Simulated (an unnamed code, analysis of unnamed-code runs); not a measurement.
# V_F under the (111) surface of BaF2: energy against depth, part 2 of 2

How does the energy of V_F change with depth under the (111) face of BaF2? Model: a cell of 36 host atoms with 1 F taken out, a symmetric slab with vacuum.

unnamed code; plane-wave PAW DFT, PBE; a slab with vacuum, neutral defects.

So far. Step 2 (The clean slab): On a dense mesh the slab's energy differs by under 1 meV an atom, so the sampling is kept; the layers are compared at one sampling, where most of this error should cancel, which was not tested. Step 3 (Does the supercell reconstruct?): Atoms end at most 0.01 Å from the small cell's positions, so the small cell's structure is at least a local minimum.

## (4) The defect, layer by layer

Level of this step: plane-wave PAW DFT, PBE, periodic cell with vacuum; relaxation of a neutral defect in a slab (unnamed code).

Each layer's defect is relaxed from random displacements. Layer 1 is shown in full.

layer1_M1.relax/input.yaml

```yaml
crystal:
  lattice:
    - [8.804512, 0.0, 0.0]
    - [-4.402256, 7.624932, 0.0]
    - [0.0, 0.0, 22.0]
  atoms:
    - { symbol: Ba, position: [0.00089021, 0.00018079, 0.66353774] }
    - { symbol: Ba, position: [0.16759595, 0.3335048, 0.33643335] }
    - { symbol: Ba, position: [0.33425258, 0.1668539, 0.49998192] }
    - { symbol: F, position: [0.1675856, 0.3335018, 0.45781696] }
    - { symbol: F, position: [0.33420879, 0.16683049, 0.62166387] }
    - { symbol: F, position: [0.0009519, 0.00016781, 0.29888665] }
    - { symbol: F, position: [0.33429565, 0.16685462, 0.37829365] }
    - { symbol: F, position: [0.00089407, 0.00019143, 0.54216337] }
    - { symbol: Ba, position: [0.00092645, 0.50017445, 0.6635212] }
    - { symbol: Ba, position: [0.16764538, 0.83351025, 0.336432] }
    - { symbol: Ba, position: [0.33430402, 0.66686035, 0.49997858] }
    - { symbol: F, position: [0.16760068, 0.83353295, 0.45782414] }
    - { symbol: F, position: [0.33425144, 0.66689171, 0.62167314] }
    - { symbol: F, position: [0.00093568, 0.50017552, 0.29884521] }
    - { symbol: F, position: [0.33426123, 0.6668288, 0.37831729] }
    - { symbol: F, position: [0.00095813, 0.50015732, 0.54215646] }
    - { symbol: F, position: [0.16751998, 0.83349464, 0.70109131] }
    - { symbol: Ba, position: [0.50089686, 0.00019911, 0.66354191] }
    - { symbol: Ba, position: [0.66760153, 0.33347844, 0.33642805] }
    - { symbol: Ba, position: [0.83425953, 0.1668394, 0.49998217] }
    - { symbol: F, position: [0.66755453, 0.33350944, 0.45783972] }
    - { symbol: F, position: [0.8341789, 0.16681465, 0.6216727] }
    - { symbol: F, position: [0.50100224, 0.00012994, 0.29887523] }
    - { symbol: F, position: [0.8342643, 0.1668504, 0.37832423] }
    - { symbol: F, position: [0.5009051, 0.00018957, 0.54215111] }
    - { symbol: F, position: [0.66757301, 0.33355827, 0.70107976] }
    - { symbol: Ba, position: [0.50092705, 0.50021263, 0.66352591] }
    - { symbol: Ba, position: [0.66764797, 0.83347573, 0.33643769] }
    - { symbol: Ba, position: [0.83429382, 0.66682357, 0.49997671] }
    - { symbol: F, position: [0.66762056, 0.83349294, 0.45783298] }
    - { symbol: F, position: [0.83423391, 0.66686217, 0.62165777] }
    - { symbol: F, position: [0.50095681, 0.50017301, 0.29887917] }
    - { symbol: F, position: [0.83429961, 0.66681286, 0.37831552] }
    - { symbol: F, position: [0.50089467, 0.50020339, 0.54216475] }
    - { symbol: F, position: [0.66752514, 0.83352094, 0.70111344] }
basis:
  ecutwfc: 420
  xc_grid: 2
hamiltonian:
  xc: pbe
kpoints:
  mp_grid: { grid: [2, 2, 1] }
magnetization:
  spin_polarized: true
  initial_magnetization: 1
  spin_locking: { lock_magnetization: hard }
scf:
  occupations: { method: fermi_dirac, width: 0.01 }
  max_iter: 80
output:
  forces: true
relax:
  f_tol: 0.03
  max_steps: 90
  random_displacement: { amplitude: 0.05, seed: 9563 }
```

Launch:

```console
dft run input.yaml --threads 4 --pin off --max-ram 15073MiB --backend cpu --events-out ev --progress --plain --runs-dir out
```

Numbers of over 12 decimals in the logs are rounded to 6 here.

The program printed:

```text
[...]
Crystal: 35 atoms, lattice volume = 1476.944 Å³
Basis set: ecut = 420 eV, 28903 PW (Γ), exchange–correlation on 120×120×300 points (8 copies of the dense FFT grid, shifted against one another)
Bands: 176, of which v1, the nominal top of the filled ones, is band 141 counted from 1 (140 counted from 0)
Symmetry: 1 space group operations
k-points: 4
[...]
Starting moments: Σ|m| = 1 μB on 35 of 35 sites
[...]
SCF iter   1: F=—  HF=-90078.134642 eV  |F-HF|=—  |Δ(HF+E_count)|=         —  Δρ=3.56e-2 (↑3.34e-2 ↓3.56e-2)  dr2=8.00e1  dr2_m=2.18e-2  M=1.000 μB ∫|m|=1.008 μB  β_m=0.30  ethr=3.10e-3  ⟨swp⟩=10.8  Hψ=7794  notcnv=0  defer=140
[...]
spin=Collinear: Resta preconditioning applied to the charge; magnetization (m = ρ↑ − ρ↓) channel mixes plain (no charge-response kernel on spin).
SCF iter   2: F=—  HF=-90057.204929 eV  |F-HF|=—  |Δ(HF+E_count)|=    2.09e1  Δρ=1.10e-2 (↑1.01e-2 ↓1.10e-2)  dr2=1.24e1  dr2_m=4.02e-2  M=1.000 μB ∫|m|=1.035 μB  β_m=0.37  ethr=3.10e-3  ⟨swp⟩=3.0  Hψ=2787  notcnv=0  defer=215
[...]
SCF iter  10: F=-90054.696904 eV  HF=-90054.696903 eV  |F-HF|=8.38e-8  |Δ(HF+E_count)|=   9.42e-8  Δρ=3.63e-6 (↑3.63e-6 ↓2.85e-6)  dr2=6.92e-7  dr2_m=1.12e-8  M=1.000 μB ∫|m|=1.006 μB  ethr=8.01e-9  ⟨swp⟩=4.0  Hψ=3866  notcnv=0
SCF 1 converged in 10 iterations: F = -90054.696904 eV  dr2 = 6.92e-7
[...]
relax step   1: F+E_penalty+E_count = -90054.69690357 eV  Δ(F+E_penalty+E_count) = +0.000e0 eV  max|allowed force component| = 6.173e-1 eV/Å  Δτ_max = 0.0000 Å  (10 SCF iters, dr2 threshold 2.25e-5 eV, accepted)
[...]
relax step   2: F+E_penalty+E_count = -90054.55565831 eV  Δ(F+E_penalty+E_count) = +1.412e-1 eV  max|allowed force component| = 9.534e-1 eV/Å  Δτ_max = 0.1948 Å  (8 SCF iters, dr2 threshold 2.38e-5 eV, rejected (line search))
[...]
relax step   4: F+E_penalty+E_count = -90054.94331322 eV  Δ(F+E_penalty+E_count) = -1.196e-2 eV  max|allowed force component| = 2.878e-2 eV/Å  Δτ_max = 0.0310 Å  (8 SCF iters, accepted)
SCF converged after 8 iterations
Stability checked in part: among states of this total moment the steps that led to this state did not find it unstable. No probe was made; neither looks for a lower state of another moment (fixed_total_moment; see scf.lower_state_search)
Magnetization: 1.0000 μB (141.0000 up, 140.0000 down)
Absolute magnetization: 1.0060 μB (∫|ρ↑−ρ↓|, with the PAW one-centre terms)
[...]
Per-site moments (μB) at R_I (Å): [(0.021558, 1.082435), (1.8212863189626955e-5, 1.100014), (0.000255675, 1.104386), [... 32 left out ...]
Free energy (F): -90054.943313 eV
[...]
Internal energy: -90054.943313 eV  (E = F + TS)
E sigma→0 (E₀):  -90054.943313 eV
Fermi energy:    3.348237 (↑ 3.551365, ↓ 0.614392) eV
[...]
--- Forces (eV/Å), atoms counted from 1 ---
  atom   1  Ba     0.00560648    -0.01648172    -0.01612589
  atom   2  Ba     0.00085962    -0.00105416     0.00480310
  atom   3  Ba     0.00296141     0.00165700    -0.02626625
  atom   4  F     -0.00364435    -0.00257060     0.00840312
  atom   5  F     -0.00470557     0.00603323     0.01535380
  atom   6  F     -0.00288957     0.00029552    -0.00361362
  atom   7  F     -0.00062384     0.00157355     0.00391356
  atom   8  F     -0.00294722     0.00125052     0.00926185
  atom   9  Ba    -0.00957128     0.00672489    -0.01965983
  atom  10  Ba     0.00227907     0.00066775     0.00707840
  atom  11  Ba     0.00222885     0.00353021    -0.02382452
  atom  12  F     -0.00111362    -0.00060874     0.00463339
  atom  13  F     -0.00496341    -0.00271528     0.01522359
  atom  14  F     -0.00095029     0.00142271    -0.00316266
[...]
atom  31  F      0.00221058    -0.00256838     0.02266747
  atom  32  F      0.00193422     0.00536120    -0.00300448
  atom  33  F     -0.00233413     0.00257783     0.00303019
  atom  34  F      0.00043088    -0.00314362     0.01153002
  atom  35  F      0.00325936    -0.00154621     0.00181455
  max |Σ_I F_I| component: 9.58e-5 eV/Å
--- Relaxed structure (4 steps of the walk, 3 accepted, 0 SCFs on fresh bases) ---
  F+E_penalty+E_count = -90054.94331322 eV   max|allowed force component| = 2.878e-2 eV/Å
  atoms:
    - { symbol: Ba, position: [-0.002565, -0.007278, 0.662805] }
    - { symbol: Ba, position: [0.167772, 0.333228, 0.336365] }
    - { symbol: Ba, position: [0.334327, 0.166687, 0.500143] }
    - { symbol: F, position: [0.168006, 0.333292, 0.458050] }
    - { symbol: F, position: [0.329844, 0.171266, 0.622360] }
    - { symbol: F, position: [0.001211, 5.598835722321996e-5, 0.299238] }
    - { symbol: F, position: [0.334482, 0.166425, 0.378447] }
    - { symbol: F, position: [0.000292, -0.001898, 0.541313] }
    - { symbol: Ba, position: [-0.002431, 0.503846, 0.662819] }
    - { symbol: Ba, position: [0.168256, 0.833501, 0.335882] }
    - { symbol: Ba, position: [0.334183, 0.666151, 0.500126] }
    - { symbol: F, position: [0.169180, 0.833975, 0.457538] }
    - { symbol: F, position: [0.329917, 0.656905, 0.622385] }
    - { symbol: F, position: [0.001172, 0.499691, 0.299187] }
    - { symbol: F, position: [0.334313, 0.666608, 0.378383] }
    - { symbol: F, position: [0.000397, 0.501061, 0.541270] }
    - { symbol: F, position: [0.167395, 0.833173, 0.697328] }
    - { symbol: Ba, position: [0.501271, 3.0358390031494996e-5, 0.664798] }
    - { symbol: Ba, position: [0.667585, 0.332862, 0.335969] }
    - { symbol: Ba, position: [0.834698, 0.166670, 0.500190] }
    - { symbol: F, position: [0.667402, 0.332032, 0.457518] }
    - { symbol: F, position: [0.844104, 0.171480, 0.622428] }
    - { symbol: F, position: [0.501104, -5.297592716774358e-6, 0.298765] }
[...]
- { symbol: Ba, position: [0.508660, 0.503612, 0.662821] }
    - { symbol: Ba, position: [0.667451, 0.833660, 0.335987] }
    - { symbol: Ba, position: [0.834448, 0.666665, 0.498094] }
[...]
- { symbol: F, position: [0.834495, 0.666770, 0.620189] }
    - { symbol: F, position: [0.500727, 0.499633, 0.299270] }
    - { symbol: F, position: [0.834474, 0.666550, 0.377603] }
    - { symbol: F, position: [0.503118, 0.500953, 0.541271] }
    - { symbol: F, position: [0.668161, 0.832993, 0.697434] }
```

Run time: 3.1 min. Hardware: 4 threads of Arm Neoverse V1, shared host; peak memory 5.2 GiB.

Step by step:

```csv
step,energy less that of the first step (eV),largest force component (eV/Å)
1,0.0000,0.6173
2,0.1412,0.9534
3,-0.2344,0.1127
4,-0.2464,0.0288
```

Relaxation step 2 was tried and not accepted.

The atoms that moved most (Å, from the sites as typed, ahead of the random displacement, the mean shift of all atoms taken out):

```csv
atom,dx,dy,dz,length
F13,0.003,-0.074,0.025,0.079
F22,0.064,0.037,0.026,0.078
F5,-0.061,0.036,0.025,0.075
F17,-0.003,-0.001,-0.073,0.073
F35,0.005,-0.002,-0.072,0.072
F26,0.002,0.004,-0.070,0.070
Ba9,-0.049,0.030,-0.006,0.058
Ba27,0.050,0.028,-0.006,0.057
```

The relaxed structure:

```xyz
35
Lattice="8.8045 0.0000 0.0000 -4.4023 7.6249 0.0000 0.0000 0.0000 22.0000" Properties=species:S:1:pos:R:3
Ba    0.0095   -0.0555   14.5817
Ba    0.0102    2.5408    7.4000
Ba    2.2098    1.2710   11.0031
F     0.0120    2.5413   10.0771
F     2.1502    1.3059   13.6919
F     0.0104    0.0004    6.5832
F     2.2123    1.2690    8.3258
F     0.0109   -0.0145   11.9089
Ba   -2.2395    3.8418   14.5820
Ba   -2.1879    6.3554    7.3894
Ba    0.0098    5.0794   11.0028
F    -2.1818    6.3590   10.0658
F     0.0129    5.0089   13.6925
F    -2.1895    3.8101    6.5821
F     0.0089    5.0828    8.3244
F    -2.2023    3.8206   11.9079
F    -2.1940    6.3529   15.3412
Ba    4.4133    0.0002   14.6256
Ba    4.4124    2.5381    7.3913
Ba    6.6154    1.2708   11.0042
F     4.4145    2.5317   10.0654
F     6.6770    1.3075   13.6934
F     4.4120    0.0000    6.5728
F     6.6139    1.2704    8.3268
F     4.4141   -0.0009   11.9673
F     4.4145    2.5454   15.3445
Ba    2.2615    3.8400   14.5821
Ba    2.2066    6.3566    7.3917
Ba    4.4121    5.0833   10.9581
F     2.2012    6.3586   10.0645
F     4.4120    5.0841   13.6442
F     2.2091    3.8097    6.5839
F     4.4128    5.0824    8.3073
F     2.2244    3.8197   11.9080
F     2.2158    6.3515   15.3435
```

The atoms nearest to the centre after the run:

```csv
atom,distance (Å)
Ba9,2.728
Ba1,2.732
Ba27,2.734
F22,3.013
F13,3.013
F5,3.020
F16,4.344
F8,4.347
F34,4.348
F26,4.398
F17,4.401
F35,4.403
```

All relaxations:

```csv
layer,depth (Å),moment (μB),outcome,structures computed,largest displacement from the input (Å),time
1,0.00,1,converged,4,0.08,3.1 min
2,1.75,1,converged,4,0.05,2.9 min
3,3.50,1,converged,4,0.09,2.7 min
```

The relaxation ends 7.0 meV an atom lower than the displaced start, with a largest force component of 0.029 eV/Å.

## (5) Energies and states

Single points on the relaxed structures give the energies, all at one sampling, and show where the defect's states lie.

layer1_M1.point.pbe/input.yaml

```yaml
crystal:
  lattice:
    - [8.804512, 0.0, 0.0]
    - [-4.402256, 7.624932, 0.0]
    - [0.0, 0.0, 22.0]
  atoms:
    - { symbol: Ba, position: [-0.0025649, -0.00727821, 0.66280495] }
    - { symbol: Ba, position: [0.16777211, 0.3332283, 0.33636499] }
[... 2 atom lines left out ...]
    - { symbol: F, position: [0.3298437, 0.17126557, 0.6223596] }
[... 3 atom lines left out ...]
    - { symbol: Ba, position: [-0.00243148, 0.50384649, 0.66281919] }
[... 3 atom lines left out ...]
    - { symbol: F, position: [0.32991665, 0.6569046, 0.62238526] }
[... 8 atom lines left out ...]
    - { symbol: F, position: [0.84410382, 0.17147971, 0.62242842] }
[... 4 atom lines left out ...]
    - { symbol: Ba, position: [0.50865991, 0.50361154, 0.66282146] }
[... 7 atom lines left out ...]
    - { symbol: F, position: [0.66816111, 0.83299251, 0.69743356] }
basis:
  ecutwfc: 420
  xc_grid: 2
hamiltonian:
  xc: pbe
kpoints:
  mp_grid: { grid: [2, 2, 1] }
magnetization:
  spin_polarized: true
  initial_magnetization: 1
  spin_locking: { lock_magnetization: hard }
scf:
  occupations: { method: fermi_dirac, width: 0.01 }
  max_iter: 80
output:
  forces: true
  eigenvalues: true
  eigenstates: { localisation: true }
  populations: true
  efg: {}
checkpoint:
  write: "../layer1_M1.point.pbe.run"
  compress: false
  write_wavefunctions: false
  write_every: 100000
```

The program printed:

```text
[...]
Ba: output.efg is read without spin–orbit coupling, which moves field gradients at and beside such atoms by some per cent and up to a factor of two; PAW files take it under magnetization.noncollinear and magnetization.spin_orbit
[...]
Crystal: 35 atoms, lattice volume = 1476.944 Å³
Basis set: ecut = 420 eV, 28903 PW (Γ), exchange–correlation on 120×120×300 points (8 copies of the dense FFT grid, shifted against one another)
Bands: 176, of which v1, the nominal top of the filled ones, is band 141 counted from 1 (140 counted from 0)
Symmetry: 1 space group operations
[...]
k-points: 4
[...]
Starting moments: Σ|m| = 1 μB on 35 of 35 sites
[...]
SCF iter   1: F=—  HF=-90078.519678 eV  |F-HF|=—  |Δ(HF+E_count)|=         —  Δρ=3.56e-2 (↑3.35e-2 ↓3.56e-2)  dr2=8.14e1  dr2_m=1.87e-2  M=1.000 μB ∫|m|=1.007 μB  β_m=0.30  ethr=3.10e-3  ⟨swp⟩=11.0  Hψ=7923  notcnv=0  defer=107
[...]
SCF iter  12: F=-90054.943313 eV  HF=-90054.943313 eV  |F-HF|=4.86e-9  |Δ(HF+E_count)|=   2.93e-7  Δρ=4.72e-7 (↑4.57e-7 ↓4.72e-7)  dr2=8.20e-9  dr2_m=1.51e-10  M=1.000 μB ∫|m|=1.005 μB  ethr=1.61e-11  ⟨swp⟩=7.4  Hψ=5053  notcnv=0
SCF 1 converged in 12 iterations: F = -90054.943313 eV  dr2 = 8.20e-9
[...]
SCF converged after 12 iterations
[...]
Magnetization: 1.0000 μB (141.0000 up, 140.0000 down)
Absolute magnetization: 1.0060 μB (∫|ρ↑−ρ↓|, with the PAW one-centre terms)
[...]
Per-site moments (μB) at R_I (Å): [(0.021559, 1.082435), (1.8197714362081284e-5, 1.100014), (0.000255606, 1.104386), [... 32 left out ...]
Free energy (F): -90054.943313 eV
[...]
Internal energy: -90054.943313 eV  (E = F + TS)
E sigma→0 (E₀):  -90054.943313 eV
Fermi energy:    3.348293 (↑ 3.551390, ↓ 0.614423) eV
[...]
--- Forces (eV/Å), atoms counted from 1 ---
  atom   1  Ba     0.00561082    -0.01648502    -0.01613953
  atom   2  Ba     0.00086102    -0.00105057     0.00481593
  [... 2 atoms left out ...]
  atom   5  F     -0.00471305     0.00604132     0.01534267
  [... 2 atoms left out ...]
  atom   8  F     -0.00294707     0.00125432     0.00925656
  atom   9  Ba    -0.00957041     0.00672831    -0.01967365
  [... 3 atoms left out ...]
  atom  13  F     -0.00496320    -0.00272536     0.01520799
  [... 2 atoms left out ...]
  atom  16  F     -0.00301045    -0.00452908     0.01370026
  [... 5 atoms left out ...]
  atom  22  F      0.00329797     0.00329098     0.01181092
  [... 3 atoms left out ...]
  atom  26  F     -0.00227116     0.00619939    -0.00004241
  atom  27  Ba     0.01039993     0.00767346    -0.01894504
  [... 6 atoms left out ...]
  atom  34  F      0.00042823    -0.00314567     0.01152301
  [... 1 atom left out ...]
  max |Σ_I F_I| component: 2.67e-5 eV/Å
--- PAW observables at the nuclei: V_zz in 10²¹ V/m², potentials from the cell's mean, atoms counted from 1 ---
  atom   1  Ba V_zz =   -11.209334   η = 0.8987   by run symmetry: allowed
            electrostatic potential = -9615.285896 V   contact ρ = 2065459.863676 e/Å³   contact ρ_s (e/Å³): all electrons +4.239857, valence +4.180521
  [... 6 lines on atoms farther from the defect left out ...]
  atom   5  F  V_zz =    +0.486531   η = 0.2882   by run symmetry: allowed
[...]
atom   8  F  V_zz =    +0.309101   η = 0.2553   by run symmetry: allowed
[...]
atom   9  Ba V_zz =   -11.214248   η = 0.9021   by run symmetry: allowed
[...]
atom  13  F  V_zz =    +0.485647   η = 0.2972   by run symmetry: allowed
[...]
atom  16  F  V_zz =    +0.311242   η = 0.2326   by run symmetry: allowed
[...]
atom  22  F  V_zz =    +0.485473   η = 0.2856   by run symmetry: allowed
[...]
atom  26  F  V_zz =    +0.583390   η = 0.9127   by run symmetry: allowed
[...]
atom  27  Ba V_zz =   -11.186287   η = 0.9040   by run symmetry: allowed
[...]
atom  34  F  V_zz =    +0.312168   η = 0.2450   by run symmetry: allowed
[...]
--- Band table (eV; the first three rows and the last of 8) ---
[...]
[... further k-points left out ...]
--- Löwdin populations: 35 sites ---
  site symbol       q [e]    m [muB]
     0     Ba      8.3416     0.1896
     1     Ba      8.1745     0.0010
  [... 2 atoms left out ...]
     4      F      7.7955     0.0063
  [... 2 atoms left out ...]
     7      F      7.7885     0.0022
     8     Ba      8.3414     0.1894
  [... 3 atoms left out ...]
    12      F      7.7955     0.0063
  [... 2 atoms left out ...]
    15      F      7.7885     0.0022
  [... 5 atoms left out ...]
    21      F      7.7955     0.0063
  [... 3 atoms left out ...]
    25      F      7.8050     0.0037
    26     Ba      8.3415     0.1895
  [... 6 atoms left out ...]
    33      F      7.7885     0.0022
  [... 1 atom left out ...]
  spilling = 0.010702 (of n_electrons = 281.000000)
```

Elapsed: 1.7 min, on 4 threads; peak memory 5.3 GiB.

Reading the cycles: dr2 is the Hartree energy of the density residual (eV), the measure of convergence; HF is the Harris–Foulkes estimate of the energy, which meets the free energy F at convergence.

From eigenstates.tsv, first k-point; energies on the run's zero. The participation number counts the atoms that a state is spread over, of 35; bands count from 0.

```csv
spin,band,energy (eV),occupation,participation,largest share on,share
down,134,-2.459,1.00,5.8,F14,0.25
down,135,-2.407,1.00,3.2,F23,0.51
down,136,-2.394,1.00,2.9,F6,0.51
down,137,-2.393,1.00,2.9,F14,0.49
down,138,-2.368,1.00,7.9,F6,0.18
down,139,-2.368,1.00,7.9,F32,0.18
down,140,3.556,0.00,11.0,Ba1,0.14
down,141,3.992,0.00,9.1,F23,0.16
down,142,4.637,0.00,16.4,Ba9,0.10
down,143,4.794,0.00,26.0,Ba27,0.07
down,144,4.796,0.00,26.0,Ba1,0.08
up,135,-2.407,1.00,3.2,F23,0.51
up,136,-2.394,1.00,2.9,F6,0.51
up,137,-2.393,1.00,2.9,F14,0.49
up,138,-2.368,1.00,7.9,F6,0.18
up,139,-2.368,1.00,7.9,F32,0.18
up,140,2.881,1.00,6.7,Ba1,0.21
up,141,3.962,0.00,9.0,F23,0.16
up,142,4.363,0.00,10.4,Ba1,0.12
up,143,4.660,0.00,14.1,Ba1,0.11
up,144,4.734,0.00,19.3,Ba27,0.11
up,145,4.737,0.00,19.3,Ba1,0.11
```

Under PBE, periodic cell with vacuum at the first k-point of a 2×2×1 Γ-centred mesh, the highest filled state is spin up, spread over 7 of 35 atoms, and the lowest empty one, 0.67 eV above it, is spin down, spread over 11 of 35 atoms.

Valence electrons by atom (Löwdin), nearest atoms first, with the excess over far atoms of the same element, which can also hold differences between inequivalent host sites (the log counts sites from 0):

```csv
atom,distance from the centre (Å),electrons,excess
Ba9,2.73,8.341,0.161
Ba1,2.73,8.342,0.161
Ba27,2.73,8.342,0.161
F22,3.01,7.795,0.002
F13,3.01,7.795,0.002
F5,3.02,7.795,0.002
F16,4.34,7.789,-0.005
F8,4.35,7.789,-0.005
```

The atoms' spheres hold 0.10 of the 1 μB, none over 0.03 μB.

Contact couplings A = (2/3) μ0 ge μB gN μN ρs / (2S h), for each element's most abundant magnetic isotope:

```csv
atom,isotope,distance from the centre (Å),contact spin density (e/Å³),A (MHz)
Ba1,137Ba,2.73,4.24,314.2
Ba27,137Ba,2.73,4.23,313.8
Ba9,137Ba,2.73,4.23,313.8
F31,19F,5.38,0.212,132.0
F13,19F,3.01,0.0834,52.0
F22,19F,3.01,0.0833,51.9
F5,19F,3.02,0.0831,51.8
Ba18,137Ba,5.14,0.418,30.9
F35,19F,4.40,0.0410,25.5
F26,19F,4.40,0.0409,25.5
```

Against the clean slab and F (F2 molecule):

```csv
layer,depth (Å),total moment (μB),formation energy (eV),against the deepest layer (eV)
1,0.00,1,6.11,-0.24
2,1.75,1,6.37,0.02
3,3.50,1,6.35,0.00
```

## (6) Results

- highest less deepest of the layers obtained (PBE): -0.24 eV
- layer of the lowest energy (PBE): 1

**Reading.** Under PBE V_F is 0.24 eV lower in layer 1 than in layer 3, 3.5 Å down, so it segregates to the surface. At 600 K the Boltzmann factor between the best layer and the deepest is about 97 a site, entropy of vibration left out. The two deepest layers differ by 0.02 eV, so the energy levels off towards the middle. The clean slab's gap at this sampling is 6.17 eV. Limits: neutral states alone; one site a layer, which need not be the same crystallographic site in every layer, at most four layers; one defect on one side of the slab, 8.8 Å from its images and with no dipole correction; the deepest layer of so thin a slab is not yet bulk, and the thickness was not varied; the in-plane lattice is the database's, not relaxed here; no adsorbates, no temperature.

[Logs are printed without paths, hosts, clocks, repeated set-up lines and the standing remarks that a program may print on its own settings, such as how far it seeks lower states.]

[Hosts, paths, dates, database ids (printed as entryN), source tags and the programs' standing remarks are cut or masked in the printed files.]

[Maps of the electrostatic potential energy from the unnamed code leave out the sawtooth potential of an applied field or a dipole correction, so their vacuum need not be flat.]
